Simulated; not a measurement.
# LaZn3P3 (P6_3/mmc): converging the G0W0 gap

Wanted: a G0W0 gap for LaZn3P3 (P6_3/mmc) that is converged in bands and cutoff, or an estimate of the limit.

Calculated with an electronic-structure code; G0W0 on r2SCAN, plane waves, PAW; PAW set soft_1.

This is a report of a sequence of runs, with most program output left out.

## (1) Set-up

Symmetry: P6_3/mmc, No. 194, hexagonal system. Conventional cell: a = 4.049 Å, b = 4.049 Å, c = 20.184 Å, α = 90.00°, β = 90.00°, γ = 120.00°. Nearest to La lie 6 P at 2.96 Å. Zn has 3 P at 2.34 Å nearest. Zn has 4 P at 2.40 to 2.48 Å nearest. P has 3 Zn at 2.48 Å and 3 La at 2.96 Å nearest. Nearest to P lie 5 Zn at 2.34 to 2.40 Å. Farther neighbours are not listed.

The cell and positions are those that the Materials Project relaxed with its own functionals (PBE, PBE+U or r2SCAN), kept fixed. Spin-orbit coupling is left out unless a step names it.

## (2) 177 empty bands, screening to 42 eV

G0W0 replaces the xc potential by the self-energy, built once from these orbitals. Only a window of levels is corrected, while the sums run over the empty bands that the input names. This step takes PAW set soft_1 files.

input.yaml

```yaml
crystal:
  lattice:
    - [4.049012186, 0.0, 0.0]
    - [-2.024506093, 3.5065474133, 0.0]
    - [0.0, 0.0, 20.18381147]
  atoms:
    - { symbol: La, position: [0.0, 0.0, 0.5] }
    - { symbol: La, position: [0.0, 0.0, 0.0] }
    - { symbol: Zn, position: [0.66666667, 0.33333333, 0.25] }
    - { symbol: Zn, position: [0.33333333, 0.66666667, 0.75] }
    - { symbol: Zn, position: [0.66666667, 0.33333333, 0.63115875] }
    - { symbol: Zn, position: [0.33333333, 0.66666667, 0.36884125] }
    - { symbol: Zn, position: [0.33333333, 0.66666667, 0.13115875] }
    - { symbol: Zn, position: [0.66666667, 0.33333333, 0.86884125] }
    - { symbol: P, position: [0.66666667, 0.33333333, 0.08963959] }
    - { symbol: P, position: [0.33333333, 0.66666667, 0.91036041] }
    - { symbol: P, position: [0.33333333, 0.66666667, 0.58963959] }
    - { symbol: P, position: [0.66666667, 0.33333333, 0.41036041] }
    - { symbol: P, position: [0.66666667, 0.33333333, 0.75] }
    - { symbol: P, position: [0.33333333, 0.66666667, 0.25] }
kpoints:
  mp_grid: { grid: [6, 6, 2] }
hamiltonian:
  xc: r2scan
  pseudopotentials: { kind: paw, paw: { folder: soft_1 } }
scf:
  occupations: { method: fixed }
gw:
  n_empty_bands: 177
  ecut_chi: 42
  qp_bands: [v4, c4]
  qp_kpoints: band_edges
  screening: { model: contour_deformation }
```

Command:

```console
> dft run input.yaml --threads 3 --pin off --max-ram 92160MiB --backend cuda --events-out ev --progress --plain --runs-dir out --devices 1 --max-vram 13GiB
```

It took 59 s on 1 × NVIDIA H100 80GB HBM3 (shared by 6 runs) with 3 threads of AMD EPYC 7R13 (Zen 3), shared host; peak memory 2.1 GiB.

This step gave:

| Quantity | Value |
| --- | --- |
| bands summed | 239 |
| RPA ε∞ on this mesh (eigenvalues) | 11.12, 12.84, 12.84 |
| plane waves in the screening matrix | 165 |
| q-points in the mesh | 72 |
| G0W0 gap on the mesh | 0.5886 eV |
| k of the valence top | 0, 0, 0 |
| k of the conduction bottom | 0, -0.5, 0 |
| starting gap on the mesh | 0.3793 eV |
| Z at the valence top | 0.7719 |
| Z at the conduction bottom | 0.7807 |
| least direct G0W0 gap on the computed points | 1.655 eV |

The gap on the mesh goes from 0.38 eV to 0.59 eV, a correction of +0.21 eV. Between the two edge states, bare exchange in place of the xc potential would open the gap by 5.26 eV, and correlation takes back 5.05 eV.

## (3) 500 empty bands, screening to 84 eV

Bands and screening cutoff are moved together, since each hides the error of the other.

Edit input.yaml of step 2 so:

```diff
@@ -28,4 +28,4 @@
 gw:
-  n_empty_bands: 177
-  ecut_chi: 42
+  n_empty_bands: 500
+  ecut_chi: 84
   qp_bands: [v4, c4]
```

Run time: 2.1 min. Hardware: 1 × NVIDIA H100 80GB HBM3 (shared by 6 runs) with 3 threads; peak memory 3.4 GiB.

This step gave:

- bands summed: 562
- RPA ε∞ on this mesh (eigenvalues): 11.02, 12.74, 12.74
- plane waves in the screening matrix: 445
- q-points in the mesh: 72
- G0W0 gap on the mesh: 0.6056 eV
- k of the valence top: 0, 0, 0
- k of the conduction bottom: 0, -0.5, 0
- starting gap on the mesh: 0.3793 eV
- Z at the valence top: 0.7650
- Z at the conduction bottom: 0.7773
- least direct G0W0 gap on the computed points: 1.711 eV

Against the run with 6×6×2 mesh, 177 empty bands, screening to 42 eV, PAW set soft_1 files, the gap moves by +0.017 eV.

## (4) 1077 empty bands, screening to 140 eV

Edit input.yaml of step 3 so:

```diff
@@ -28,4 +28,4 @@
 gw:
-  n_empty_bands: 500
-  ecut_chi: 84
+  n_empty_bands: 1077
+  ecut_chi: 140.0
   qp_bands: [v4, c4]
```

It took 4.1 min on 1 × NVIDIA H100 80GB HBM3 (shared by 6 runs) with 3 threads; peak memory 7.1 GiB.

This step gave:

```
bands summed                                 : 1139
RPA ε∞ on this mesh (eigenvalues)            : 11.02, 12.73, 12.73
plane waves in the screening matrix          : 1047
G0W0 gap on the mesh                         : 0.6390 eV
k of the valence top                         : 0, 0, 0
k of the conduction bottom                   : 0, -0.5, 0
starting gap on the mesh                     : 0.3793 eV
least direct G0W0 gap on the computed points : 1.759 eV
```

Against the run with 6×6×2 mesh, 500 empty bands, screening to 84 eV, PAW set soft_1 files, the gap moves by +0.03 eV.

## (5) Changing the k mesh: 6×6×1 mesh, 500 empty bands, screening to 84 eV, PAW set soft_1 files

A second mesh at equal bands and cutoff isolates the sampling error. Bands and cutoff differ from the step before, so it is read against an earlier run that matches them.

Edit input.yaml of step 4 so:

```diff
@@ -21,3 +21,3 @@
 kpoints:
-  mp_grid: { grid: [6, 6, 2] }
+  mp_grid: { grid: [6, 6, 1] }
 hamiltonian:
@@ -28,4 +28,4 @@
 gw:
-  n_empty_bands: 1077
-  ecut_chi: 140.0
+  n_empty_bands: 500
+  ecut_chi: 84
   qp_bands: [v4, c4]
```

Wall time 46 s (1 × NVIDIA H100 80GB HBM3 (shared by 6 runs) with 3 threads); peak memory 2.5 GiB; 62 s of CPU time.

Numbers from this step:

```yaml
bands_summed: 562
rpa_eps_infinity_on_this_mesh_eigenvalues: 11.53, 12.71, 12.71
plane_waves_in_the_screening_matrix: 445
g0w0_gap_on_the_mesh: 0.6031 eV
k_of_the_valence_top: 0, 0, 0
k_of_the_conduction_bottom: 0, -0.5, 0
starting_gap_on_the_mesh: 0.3771 eV
least_direct_g0w0_gap_on_the_computed_points: 1.709 eV
```

Against the run with 6×6×2 mesh, 500 empty bands, screening to 84 eV, PAW set soft_1 files, the gap moves by −0.002 eV.

## (6) Changing the frequency model: 6×6×2 mesh, 1077 empty bands, screening to 140 eV, plasmon pole, PAW set soft_1 files

A plasmon pole stands in for the full frequency dependence of the screening; this run shows what that costs in accuracy. Bands and cutoff differ from the step before, so it is read against an earlier run that matches them.

Edit input.yaml of step 5 so:

```diff
@@ -21,3 +21,3 @@
 kpoints:
-  mp_grid: { grid: [6, 6, 1] }
+  mp_grid: { grid: [6, 6, 2] }
 hamiltonian:
@@ -28,6 +28,6 @@
 gw:
-  n_empty_bands: 500
-  ecut_chi: 84
+  n_empty_bands: 1077
+  ecut_chi: 140.0
   qp_bands: [v4, c4]
   qp_kpoints: band_edges
-  screening: { model: contour_deformation }
+  screening: { model: godby_needs }
```

Elapsed: 7 min, on 1 × NVIDIA H100 80GB HBM3 (shared by 6 runs) with 3 threads; peak memory 17 GiB; 15 min of CPU time.

Numbers from this step:

* bands summed: 1139
* plasmon-pole fit frequency: 24.43 eV
* RPA ε∞ on this mesh (eigenvalues): 11.02, 12.73, 12.73
* plane waves in the screening matrix: 1047
* G0W0 gap on the mesh: 0.5925 eV
* k of the valence top: 0, 0, 0
* k of the conduction bottom: 0, -0.5, 0
* starting gap on the mesh: 0.3793 eV
* least direct G0W0 gap on the computed points: 1.723 eV

Against the run with 6×6×2 mesh, 1077 empty bands, screening to 140 eV, PAW set soft_1 files, the gap moves by −0.05 eV.

## (7) Side by side

Times are wall times on 1 × NVIDIA H100 80GB HBM3 (shared by 6 runs) with 3 threads of AMD EPYC 7R13 (Zen 3), shared host, good to a factor of about two.

```
 mesh           files            frequency  bands summed  cutoff (eV)  start (eV)  G0W0 (eV)     time  host memory (GiB)
6×6×2  PAW set soft_1  contour deformation           239           42       0.379      0.589     59 s                2.1
6×6×2  PAW set soft_1  contour deformation           562           84       0.379      0.606  2.1 min                3.4
6×6×2  PAW set soft_1  contour deformation          1139          140       0.379      0.639  4.1 min                7.1
6×6×1  PAW set soft_1  contour deformation           562           84       0.377      0.603     46 s                2.5
6×6×2  PAW set soft_1         plasmon pole          1139          140       0.379      0.592    7 min                 17
```

The parts of the quasiparticle energy at the two band edges (eV; QP = start + Σx + Σc − Vxc):

```
       run               edge  start      Σx     Σc     Vxc     Z    QP
 239 bands        valence top   8.66  -19.92   1.93  -18.08  0.77  8.76
 239 bands  conduction bottom   9.04   -9.44  -3.13  -12.87  0.78  9.34
 562 bands        valence top   8.66  -19.92   1.66  -18.08  0.77  8.49
 562 bands  conduction bottom   9.04   -9.44  -3.38  -12.87  0.78  9.10
1139 bands        valence top   8.66  -19.92   1.51  -18.08  0.76  8.34
1139 bands  conduction bottom   9.04   -9.44  -3.49  -12.87  0.78  8.98
```

## (8) Results

* 239 bands, 42 eV: 0.589 eV
* 562 bands, 84 eV: 0.606 eV
* 1139 bands, 140 eV: 0.639 eV
* estimated limit in bands and cutoff: 0.67 eV
* mesh and start: 6×6×2, r2SCAN

A line in one over the bands through the two highest rungs gives 0.67 eV, +0.03 eV from the top rung; the pair below gives 0.62 eV, so the estimate is still climbing. The rungs stand 0.08 eV (239 bands), 0.07 eV (562 bands) and 0.03 eV (1139 bands) from it. From 239 to 1139 bands the gap moves by +0.05 eV while the time grows 4.2-fold. Σc changes by −0.41 eV at the valence top and −0.36 eV at the conduction bottom, so the levels themselves move more than the gap between them. On the 6×6×1 mesh in place of 6×6×2 the gap differs by −0.002 eV, of which −0.002 eV is already in the start. The plasmon-pole model gives −0.05 eV against contour deformation, 18 % of the correction, and saved no time in this program. Empty 4f levels lie among the conduction bands. Their place in the start is unsure; it enters the screening, and the edge itself where they lie low. The many-body steps are scalar-relativistic: spin-orbit coupling is not in them.

[Paths, hosts, dates, memory and timing lines, banners, echoed tables and standing remarks are left out of the program output.]

[Logs are printed without paths, hosts, clocks, repeated set-up lines and the standing remarks that a program may print on its own settings, such as how far it seeks lower states.]

[Runs of the session that timed out or met a known fault of the program may be left out.]

[Cells called generated may have been cut or substituted from an entry of the Crystallography Open Database or the Materials Project.]

[Hosts, paths, dates, database ids (printed as entryN), source tags and the programs' standing remarks are cut or masked in the printed files.]
